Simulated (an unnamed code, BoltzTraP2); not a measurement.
## ZnCdTe2: deformation potentials from strained cells: cost of one run

unnamed code; DFT PBEsol, scalar-relativistic, plane waves, PAW. The cell holds 4 atoms.

input.yaml

```yaml
crystal:
  lattice:
    - [2.2260903854, 1.2788396848, 7.2857181582]
    - [-2.2260903854, 1.2788396848, 7.2857181582]
    - [0.0, -2.5576793697, 7.2857181582]
  atoms:
    - { symbol: Zn, position: [0.4993356846, 0.4993356846, 0.4993356846] }
    - { symbol: Cd, position: [0.0016246891, 0.0016246891, 0.0016246891] }
    - { symbol: Te, position: [0.1295802791, 0.1295802791, 0.1295802791] }
    - { symbol: Te, position: [0.6194593472, 0.6194593472, 0.6194593472] }
kpoints:
  mp_grid: { grid: [6, 6, 6] }
hamiltonian:
  xc: pbesol
scf:
  occupations: { method: gaussian, width: 0.01 }
  n_extra_bands: 8
output:
  forces: true
  stress: true
  eigenvalues: true
  eigenstates: { kpoints: [[0.0, 0.0, 0.0], [0.0, 0.0, 0.0]] }
  write_potential: true
  volumetric_format: npy
relax:
  adjacent_minimum: "off"
  f_tol: 0.002
  max_steps: 30
```

Command:

```bash
> dft run input.yaml --threads 2 --pin off --max-ram 5120MiB --backend cpu --events-out ev --progress --plain --runs-dir out
```

The cutoff in use is 420 eV. For reference, a run of the same kind (4 atoms, 32 k-points, 40 bands and 2,437 plane waves; 24 SCF cycles) took 30 s and 0.51 GiB on the same hardware.

**Question.** How long does this run take on 2 threads of Intel Xeon Platinum 8375C at 2.90GHz (Ice Lake), shared host, and how much memory does it need?

A cutoff of 420 eV is a sphere of radius 10.5 Å⁻¹, so a cell of 124 Å³ holds about V·G³/6π² = 2,432 plane waves. At two electrons a band, the 64 electrons need 32 bands, and 8 more are carried. Symmetry cuts the 6×6×6 mesh from 216 to 68 points. The run has 68 k-points, 40 bands and 2,437 plane waves. Taking the work of a cycle as k-points × spins × bands × plane waves, that is 2.1 times the reference, or 64 s at the reference's 24 cycles. The run needed 22 SCF cycles over 4 ionic steps, which makes it about 58 s. One copy of the wavefunctions takes 0.099 GiB at 16 bytes a coefficient, against 0.046 GiB in the reference; grids, projectors and work arrays come on top. Measured: about 46 s, with a peak of 0.61 GiB. The run was quicker than this simple count says.

[Launcher and loader lines and one remark on files are left out of these logs.]

[Logs are printed without paths, hosts, clocks, repeated set-up lines and the standing remarks that a program may print on its own settings, such as how far it seeks lower states.]

[Hosts, paths, dates, database ids (printed as entryN), source tags and the programs' standing remarks are cut or masked in the printed files.]
